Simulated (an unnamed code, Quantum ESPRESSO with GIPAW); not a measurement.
# AgI: NMR parameters from first principles

The task is to compute the NMR parameters of AgI site by site.

Main program and level: Quantum ESPRESSO with GIPAW 8.0dev (patched build); DFT, PBEsol, plane-wave PAW (pslibrary 1.0.0 recipes), scalar-relativistic, GIPAW; a patched development version of the program.

Report form: the programs' logs are mostly left out.

**1. The starting structure**

The structure is tetragonal, space group I-4m2 (No. 119). Conventional cell: a = 4.789 Å, b = 4.789 Å, c = 6.390 Å, α = 90.00°, β = 90.00°, γ = 90.00°. I has 4 Ag at 2.88 Å nearest. Ag has 4 I at 2.88 Å nearest. Farther neighbours and most contacts between anions are not listed.

The cell is a computed entry of the Materials Project; it need not be the form that is stable at ambient conditions.

A relaxation of the atoms beforehand (unnamed code) moved none by more than 0.003 Å.

**2. The SCF step**

First the ground state. The response equations take the occupied wavefunctions as exact, so conv_thr is set much tighter than for an energy. No empty states are asked for: the response is solved without them. The mesh has a spacing of 0.27 Å⁻¹ at most. The PAW files were made with ld1.x from the pslibrary 1.0.0 recipes, with GIPAW reconstruction switched on.

File scf.in:

```
&control
  calculation = 'scf'
  prefix = 'x'
  outdir = './tmp/'
  pseudo_dir = './'
/
&system
  ibrav = 0
  nat = 2
  ntyp = 2
  ecutwfc = 55
  ecutrho = 330
  nbnd = 9
/
&electrons
  conv_thr = 1.0d-10
  mixing_beta = 0.7
  electron_maxstep = 100
/
ATOMIC_SPECIES
  I 126.904 I.pbesol-n-kjpaw_psl.1.0.0-gipaw.UPF
  Ag 107.868 Ag.pbesol-n-kjpaw_psl.1.0.0-gipaw.UPF
CELL_PARAMETERS angstrom
  -2.39458000 2.39458000 3.19477300
  2.39458000 -2.39458000 3.19477300
  2.39458000 2.39458000 -3.19477300
ATOMIC_POSITIONS crystal
  I 0.00000000 0.00000000 0.00000000
  Ag 0.25000000 0.75000000 0.50000000
K_POINTS automatic
  7 7 7 0 0 0
```

Launch:

```console
> mpirun -np 4 pw.x -nk 4 -in scf.in > scf.out
```

On 4 MPI ranks of Arm Neoverse V2, shared host.

It converged in 12 cycles to an estimated accuracy of 7e-11 Ry, on 40 irreducible k-points.

**3. Magnetic response**

A uniform field breaks periodicity, so gipaw.x applies it as a wave of small q and takes the limit. It solves for the first-order states, builds the induced current and gets the field at each nucleus by Biot–Savart; the PAW spheres add what the smooth waves miss near the nuclei. pawproj makes the reconstruction use the PAW data sets' own projectors.

File nmr.in:

```
&inputgipaw
  job = 'nmr'
  prefix = 'x'
  tmp_dir = './tmp/'
  restart_mode = 'from_scratch'
  verbosity = 'low'
  q_gipaw = 0.01
  spline_ps = .true.
  conv_threshold = 1.0d-14
  use_nmr_macroscopic_shape = .false.
  pawproj(1) = .true.
  pawproj(2) = .true.
/
```

Launch:

```console
> mpirun -np 4 gipaw.x -in nmr.in > nmr.out
```

The f-sum rule is met to 0.015 of 16.8 (0.09 %). Converged shieldings require that this miss be small, but a small miss does not prove them. This build smooths some augmentation functions of the files as it reads them, which, it says, moves results; by how much was not measured here.

From the symmetric part of each tensor, with principal values σ11 ≤ σ22 ≤ σ33: σ_iso is their mean, the span is σ33 − σ11 and the skew 3(σ_iso − σ22)/span. (gipaw.x prints an anisotropy in another convention.)

```
site  atom no.  atoms in cell  σ_iso (ppm)  span (ppm)   skew
   I         1              1         4536          10   1.00
  Ag         2              1         2876          71  -1.00
```

The macroscopic shape term is switched off. For a spherical sample the valence susceptibility of this run would add about 14 ppm to every site, a rough estimate, since the susceptibility converges slowly and lacks part of the PAW terms. Differences within the crystal don't depend on it, but shieldings of different compounds can't be compared to better than about that much without it.

An axis of order three or more runs through I and Ag, so two principal values coincide and the skew is ±1. In this run the largest span is that of Ag (site symmetry -4m2), with principal values 2829, 2900 and 2900 ppm.

How the isotropic values are made up (ppm). The core part is that of the free atom's core; bare is the current of the smooth valence states; the last two are what the PAW spheres add to the diamagnetic and the paramagnetic current:

```
site    core  bare  reconstruction, dia  reconstruction, para
   I  5695.6  47.1                 -1.9               -1204.7
  Ag  4673.0  33.9                 61.9               -1892.3
```

**4. Field gradients**

127I has a quadrupole moment, which couples to the field gradient and broadens the lines. The gradient is a property of the ground-state density and needs no response; it is taken from a second code that counts the whole PAW charge. C_Q = eQV_zz/h, with Q = -0.68822 barn for 127I.

This step: DFT, PBEsol, plane-wave PAW, default files (PAW set soft_2), scalar-relativistic, field gradients (unnamed code), on the same atoms.

File input.yaml:

```yaml
crystal:
  lattice:
    - [-2.39458, 2.39458, 3.194773]
    - [2.39458, -2.39458, 3.194773]
    - [2.39458, 2.39458, -3.194773]
  atoms:
    - { symbol: I, position: [0.0, 0.0, 0.0] }
    - { symbol: Ag, position: [0.25, 0.75, 0.5] }
kpoints:
  mp_grid: { grid: [7, 7, 7] }
scf:
  occupations: { method: fixed }
hamiltonian:
  xc: pbesol
output:
  forces: false
  stress: false
  efg: { quadrupole_moments_barn: { I: -0.68822 } }
```

Launch:

```console
> dft run input.yaml --threads 4 --pin off --max-ram 8192MiB --backend cpu --events-out ev --progress --plain --runs-dir out
```

Run time: 1.6 s. Hardware: 4 threads; peak memory 0.42 GiB; 5.2 s of CPU time.

gipaw.x (job efg) gives them too; on PAW files it lacks the augmentation charge of neighbouring atoms. V_zz in 10²¹ V/m²:

```
site  unnamed  gipaw.x  η_Q, first  η_Q, second
   I  -3.573   -3.585        0.00         0.00
  Ag   0.932    0.932        0.00         0.00
```

Gradients over 0.05 agree within 1 %.

Among nuclei of half-integer spin the second-order effect is largest for 127I on I (spin 5/2, C_Q 59.46 MHz): at 9.4 T it moves the centre of gravity of the MAS line by -3263 ppm from δ_iso, and by a quarter of that at twice the field, by δ_Q = −(3/40)(C_Q/ν0)²(1 + η²/3)[I(I+1) − 3/4]/[I²(2I−1)²] × 10⁶ ppm with ν0 = 80.6 MHz. A line so broad is out of reach of MAS and is recorded static.

**5. Sites, surroundings and shifts**

Covalently bonded atoms count as neighbours within 1.18 times the sum of their radii. Otherwise a cation's neighbours lie within 1.2 times its shortest bond (1.3 for large cations, each anion's radius taken off where they differ), and an anion's are the cations that count it.

```
site  atom no.  atoms in cell  surroundings  bonds (Å)  σ_iso (ppm)  C_Q (MHz)   η_Q
   I         1              1  bound to Ag4      2.878         4536       59.5  0.00
  Ag         2              1          AgI4      2.878         2876          -     -
```

Simulated spectrum: 127I static powder, 16.4 T (140.7 MHz), central transition to second order, lines broadened by 112 ppm; the axis counts ppm from the isotropic position of I, as −Δσ; rigid lattice, with dipolar and J couplings and satellite transitions left out.

offset (ppm), intensity and a bar:
```
     2684       0.00 
     2469       0.00 
     2254       0.01 
     2039       0.42 #############
     1973       0.71 #####################
     1840       0.41 ############
     1625       0.27 ########
     1410       0.22 #######
     1212       0.19 ######
      997       0.17 #####
      782       0.16 #####
      583       0.15 #####
      368       0.14 ####
      153       0.14 ####
      -62       0.17 #####
     -260       0.18 #####
     -475       0.18 #####
     -690       0.18 #####
     -889       0.18 #####
    -1104       0.18 #####
    -1319       0.19 ######
    -1517       0.19 ######
    -1732       0.20 ######
    -1947       0.21 ######
    -2162       0.22 ######
    -2360       0.23 #######
    -2575       0.25 #######
    -2790       0.28 ########
    -2989       0.32 #########
    -3204       0.39 ############
    -3419       0.61 ##################
    -3535       1.00 ##############################
    -3617       0.43 #############
    -3832       0.01 
    -4047       0.00 
    -4246       0.00
```

Most prominent maxima (ppm: height): 1973: 0.71, -3535: 1.00.

**6. Summary of results**

```
127I shielding without shape term  : 4536 ppm
127I size of C_Q                   : 59.46 MHz
109Ag shielding without shape term : 2876 ppm
```

**Reading.** 127I has one site (bound to Ag4), with isotropic shielding 4536 ppm (shape term left out) and C_Q 59.46 MHz. A shift needs a reference, δ = σ_ref − σ, fixed on measured compounds; for 127I of this kind at this level too few were at hand, or they scattered too widely about a line, so none is given. No sound run at another cutoff or mesh is at hand, so convergence rests on the f-sum rule and on experience with these files. Spin-orbit coupling is missing, which matters for I; it can also move field gradients at such atoms, by some per cent and up to a factor of two. The scalar-relativistic files are used with non-relativistic response operators, which weighs most on the heavy atoms' own shieldings. This build of gipaw.x prints that it is not audited and that its numbers are no references by themselves. It also reports spline_ps as false although the input sets it; why was not traced. Without spin-orbit coupling, gradients at and beside the heavy atoms are unsure.

[Logs are printed without paths, hosts, clocks, repeated set-up lines and the standing remarks that a program may print on its own settings, such as how far it seeks lower states.]

[Hosts, paths, dates, database ids (printed as entryN), source tags and the programs' standing remarks are cut or masked in the printed files.]

[Where no reference line passes its bar on scatter, no shift is given, so a measured shift of this compound may stand uncompared.]
